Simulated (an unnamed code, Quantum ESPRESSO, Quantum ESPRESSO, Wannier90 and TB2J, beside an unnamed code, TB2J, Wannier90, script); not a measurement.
**TB2J couplings of MnRh against the force theorem without a model**

Aim: the exchange couplings of MnRh from a Wannier model by TB2J, checked against a sum over the plane-wave states themselves.

Program: Quantum ESPRESSO, Wannier90 and TB2J, beside the unnamed code. Level of theory: PBE, plane waves, collinear spins. Results are calculated unless marked as measured.

This account leaves out most program logs.

In doubt: couplings from runs with rigid moments are approximate, which would bear on exchange couplings and what follows from them.

### Step 1. Set-up

The structure is cubic, space group Pm-3m (No. 221). The conventional cell has a = 3.044 Å, b = 3.044 Å, c = 3.044 Å, α = 90.00°, β = 90.00°, γ = 90.00°. Mn has 8 Rh at 2.64 Å nearest. Nearest to Rh lie 8 Mn at 2.64 Å. Farther neighbours are not listed.

The cell is taken from the Crystallography Open Database. 

### Step 2. The magnetic state

Isotropic couplings come from the two spin channels of a collinear state, so this run has no spin–orbit coupling. It also sets the energy scale for the windows.

Starting order: parallel moments.

File scf.in:

```
&control
  calculation = 'scf', prefix = 'w', outdir = './tmp', pseudo_dir = './pseudo'
/
&system
  ibrav = 0, nat = 2, ntyp = 2
  ecutwfc = 82
  occupations = 'smearing', smearing = 'fd', degauss = 0.003675
  nbnd = 29
  nspin = 2
  starting_magnetization(1) = 0.350
/
&electrons
  conv_thr = 1e-09, mixing_beta = 0.4, mixing_mode = 'plain', electron_maxstep = 100
/
CELL_PARAMETERS angstrom
 3.04400000 0.00000000 0.00000000
 0.00000000 3.04400000 0.00000000
 0.00000000 0.00000000 3.04400000
ATOMIC_SPECIES
 Mn 1.0 Mn.upf
 Rh 1.0 Rh.upf
ATOMIC_POSITIONS crystal
 Mn 0.00000000 0.00000000 0.00000000
 Rh 0.50000000 0.50000000 0.50000000
K_POINTS automatic
 7 7 7 0 0 0
```

Started as:

```sh
$ OMP_NUM_THREADS=1 mpirun -n 2 pw.x -nk 2 -in scf.in > scf.out
```

Hardware: 2 MPI ranks of Arm Neoverse V2, shared host.

Read from the output:

```yaml
fermi_energy: 18.38 eV
magnetization: 4.08 μB
absolute_magnetization: 4.15 μB
```

Spin moment in the sphere by atom:

```csv
atom,spin moment in the sphere (μB)
Mn1,3.52
Rh2,0.46
```

The run ends ferromagnetic, in the typed pattern.

### Step 3. States on the Wannier mesh

This interface needs every point of a uniform mesh, without symmetry, and many empty states for the outer window.

File nscf.in:

```
&control
  calculation = 'nscf', prefix = 'w', outdir = './tmp', pseudo_dir = './pseudo', verbosity = 'low'
/
&system
  ibrav = 0, nat = 2, ntyp = 2
  ecutwfc = 82
  occupations = 'smearing', smearing = 'fd', degauss = 0.003675
  nbnd = 46
  nspin = 2
  starting_magnetization(1) = 0.350
  nosym = .true., noinv = .true.
/
&electrons
  conv_thr = 1e-09, mixing_beta = 0.4, mixing_mode = 'plain', electron_maxstep = 100, diago_full_acc = .true.
/
CELL_PARAMETERS angstrom
 3.04400000 0.00000000 0.00000000
 0.00000000 3.04400000 0.00000000
 0.00000000 0.00000000 3.04400000
ATOMIC_SPECIES
 Mn 1.0 Mn.upf
 Rh 1.0 Rh.upf
ATOMIC_POSITIONS crystal
 Mn 0.00000000 0.00000000 0.00000000
 Rh 0.50000000 0.50000000 0.50000000
K_POINTS crystal
125
 0.0000000000 0.0000000000 0.0000000000 0.00800000
 0.0000000000 0.0000000000 0.2000000000 0.00800000
 0.0000000000 0.0000000000 0.4000000000 0.00800000
 ... (the rest of the uniform mesh)
```

Started as:

```sh
$ OMP_NUM_THREADS=1 mpirun -n 2 pw.x -nk 2 -in nscf.in > nscf.out
```

### Step 4. The interface to Wannier90, spin up

Overlaps and projections are written for Wannier90; the same call with spin_component = 'down' serves the other channel.

File pw2wan.in:

```
&inputpp
  outdir = './tmp', prefix = 'w', seedname = 'w_up'
  write_mmn = .true., write_amn = .true., spin_component = 'up'
/
```

Started as:

```sh
$ OMP_NUM_THREADS=1 mpirun -n 2 pw2wannier90.x -in pw2wan.in > pw2wannier90_up.out
```

### Step 5. Wannier90, spin up

The subspace is chosen for smoothness across the zone with the frozen states kept; with no localisation steps the functions are the projections of the trial orbitals on that subspace.

File w_up.win:

```
num_wann = 18
num_bands = 38
exclude_bands = 1-8
dis_win_max = 64.93
dis_froz_max = 21.38
dis_num_iter = 200
dis_conv_tol = 1e-7
dis_mix_ratio = 0.8
num_iter = 0
conv_tol = 1e-6
conv_window = 4
num_print_cycles = 50
guiding_centres = true
write_hr = true
write_xyz = true
begin projections
f=0.000000,0.000000,0.000000:s;p;d
f=0.500000,0.500000,0.500000:s;p;d
end projections
begin unit_cell_cart
ang
 3.04400000 0.00000000 0.00000000
 0.00000000 3.04400000 0.00000000
 0.00000000 0.00000000 3.04400000
end unit_cell_cart
begin atoms_frac
Mn 0.00000000 0.00000000 0.00000000
Rh 0.50000000 0.50000000 0.50000000
end atoms_frac
mp_grid = 5 5 5
begin kpoints
 0.0000000000 0.0000000000 0.0000000000
 0.0000000000 0.0000000000 0.2000000000
 0.0000000000 0.0000000000 0.4000000000
 ... (the rest of the uniform mesh)
end kpoints
```

Started as:

```sh
$ OMP_NUM_THREADS=1 mpirun -n 2 wannier90.x w_up > wannier90_up.out
```

This step gave:

```yaml
gauge_invariant_spread: 11.95 Å²
diagonal_spread: 0 Å²
off_diagonal_spread: 9.026 Å²
total_spread: 20.98 Å²
```

Interpolated by postw90 (geninterp) along a path through the zone, the model misses the run's bands near the Fermi energy by 11 meV r.m.s. (63 meV at most).

### Step 6. Wannier90, spin down

w_dn.win is the same file as w_up.win; the overlaps are those of the other spin channel.

Started as:

```sh
$ OMP_NUM_THREADS=1 mpirun -n 2 wannier90.x w_dn > wannier90_dn.out
```

Numbers from this step:

```yaml
gauge_invariant_spread: 12.22 Å²
diagonal_spread: 0 Å²
off_diagonal_spread: 9.302 Å²
total_spread: 21.52 Å²
```

Interpolated by postw90 (geninterp) along a path through the zone, the model misses the run's bands near the Fermi energy by 11 meV r.m.s. (38 meV at most).

### Step 7. Couplings by TB2J, mesh 7×7×7

TB2J builds Green's functions from the two spin models and rotates the on-site exchange splitting of each magnetic atom.

Started as:

```sh
$ OMP_NUM_THREADS=1 wann2J.py --posfile POSCAR --efermi 18.3752 --kmesh 7 7 7 --elements Mn --prefix_up w_up --prefix_down w_dn --emin -8.9 --nz 60 --rcut 8 --np 1 --output_path TB2J_results > tb2j.out
```

exchange.out, its first lines:

```text
==========================================================================================
Information:
Exchange parameters generated by TB2J 0.9.22
 Input from collinear Wannier90 data.
 Tight binding data from ./.
 Prefix of wannier function files:w_up and w_dn.
Warning: Please check if the noise level of Wannier function Hamiltonian to make sure it is much smaller than the exchange values.

Wannier90 WS interpolation: global ndegen Wigner-Seitz weights (scheme 1).

==========================================================================================
Cell (Angstrom):
3.04400000  0.00000000  0.00000000
0.00000000  3.04400000  0.00000000
0.00000000  0.00000000  3.04400000

==========================================================================================
Atoms:
(Note: charge and magmoms only count the wannier functions.)
Atom number        x             y             z       w_charge  w_magmom
Mn1             0.00000000    0.00000000    0.00000000    6.8300    3.6777
Rh1             1.52200000    1.52200000    1.52200000    9.1710    0.3996
Total                                                    16.0010    4.0773

==========================================================================================
Orbitals used in decomposition:
The name of the orbitals for the decomposition:
Mn1 : ['orb_1', 'orb_2', 'orb_3', 'orb_4', 'orb_5', 'orb_6', 'orb_7', 'orb_8', 'orb_9']

==========================================================================================
Exchange:
    i      j          R        J_iso(meV)          vector          distance(A)
----------------------------------------------------------------------------------------
   Mn1   Mn1   ( -1,   0,   0) -8.5537   (-3.044,  0.000,  0.000)  3.044
J_iso: -8.5537
Combined J tensor (meV) [J = Jiso*I + DMI_antisymmetric + Jani_symmetric]:
[[-8.554  0.     0.   ]
 [ 0.    -8.554  0.   ]
 [ 0.     0.    -8.554]]
----------------------------------------------------------------------------------------
   Mn1   Mn1   (  0,  -1,   0) -8.5577   ( 0.000, -3.044,  0.000)  3.044
J_iso: -8.5577
Combined J tensor (meV) [J = Jiso*I + DMI_antisymmetric + Jani_symmetric]:
[[-8.558  0.     0.   ]
 [ 0.    -8.558  0.   ]
 [ 0.     0.    -8.558]]
----------------------------------------------------------------------------------------
   Mn1   Mn1   (  0,   0,  -1) -8.5540   ( 0.000,  0.000, -3.044)  3.044
J_iso: -8.5540
Combined J tensor (meV) [J = Jiso*I + DMI_antisymmetric + Jani_symmetric]:
[[-8.554  0.     0.   ]
 [ 0.    -8.554  0.   ]
 [ 0.     0.    -8.554]]
----------------------------------------------------------------------------------------
   Mn1   Mn1   (  0,   0,   1) -8.5540   ( 0.000,  0.000,  3.044)  3.044
J_iso: -8.5540
Combined J tensor (meV) [J = Jiso*I + DMI_antisymmetric + Jani_symmetric]:
[[-8.554  0.     0.   ]
 [ 0.    -8.554  0.   ]
 [ 0.     0.    -8.554]]
```

### Step 8. The force theorem without a model

The same theorem can be summed over the plane-wave states with the whole exchange field, which needs no model and serves as the reference.

File input.yaml:

```yaml
crystal:
  lattice:
    - [3.044, 0.0, 0.0]
    - [0.0, 3.044, 0.0]
    - [0.0, 0.0, 3.044]
  atoms:
    - { symbol: Mn, position: [0.0, 0.0, 0.0], spin: 3.5 }
    - { symbol: Rh, position: [0.5, 0.5, 0.5] }
magnetization:
  spin_polarized: true
kpoints:
  mp_grid: { grid: [7, 7, 7] }
scf:
  occupations: { method: fermi_dirac, width: 0.1 }
  max_iter: 120
hamiltonian:
  xc: pbe
output:
  eigenstates:
    nscf_kmesh: { grid: [8, 8, 8] }
    top_band: c48
    exchange_couplings: { magnetic: [{ species: Mn }], moments: rigid }
```

Started as:

```sh
$ dft run input.yaml --threads 2 --pin off --max-ram 5120MiB --backend cpu --events-out ev --progress --plain --runs-dir out
```

It took 5.4 s on 2 threads; peak memory 0.34 GiB; 10 s of CPU time.

Both sets by shell (meV; means, or a range where the pairs of a shell differ clearly):

```csv
pair,distance (Å),pairs,TB2J,without a model
Mn-Mn,3.044,6,-8.56,-5.78
Mn-Mn,4.305,12,-2.10,-1.02
Mn-Mn,5.272,8,7.51,4.15
Mn-Mn,6.088,6,-2.38,-2.72
Mn-Mn,6.807,24,0.0446,0.0845
```

### Step 9. What came out

```json
{
 "J of Mn-Mn at 3.044 Å, TB2J (E = −Σ J e·e, ordered pairs)": "-8.56 meV",
 "J of Mn-Mn at 3.044 Å, without a model": "-5.78 meV",
 "r.m.s. difference over the listed pairs": "62 % of the reference"
}
```

What this shows: For the strongest shell of the reference, Mn-Mn at 3.044 Å, TB2J gives -8.56 meV and the sum without a model -5.78 meV; over all listed pairs the two differ by 62 % of the reference (r.m.s.). The TB2J set misses by more than a quarter, so it isn't confirmed. TB2J takes the on-site part of the exchange splitting and leaves out spin-dependent hoppings, so its couplings hang on the Wannier functions; known faults of TB2J with misplaced Wannier centres can add to a miss. The reference is free of that choice, but its convergence in the mesh wasn't tested. Potentials (norm-conserving and PAW), meshes and smearings (0.05 and 0.1 eV) differ too, and the largest site moments are 3.52 and 3.48 μB. Rh carries a moment too, and its couplings are in neither set. Both rotate rigid moments at a frozen potential, which can miss size and sign. The typed state was kept; it was not shown to be the lowest, and a real sample may order otherwise.

[Logs and program files are shortened in this print: banners, set-up blocks, solver, clock and traceback lines can be left out without a mark of their own.]

[Logs are printed without paths, hosts, clocks, repeated set-up lines and the standing remarks that a program may print on its own settings, such as how far it seeks lower states.]

[Hosts, paths, dates, database ids (printed as entryN), source tags and the programs' standing remarks are cut or masked in the printed files.]

[Where a cell is said to come from a database of computed structures, the database is the Materials Project.]

[Lattice constants of own cells that a recipe calls measured were typed without a cited source.]

[This study's Quantum ESPRESSO runs used version 7.5.]
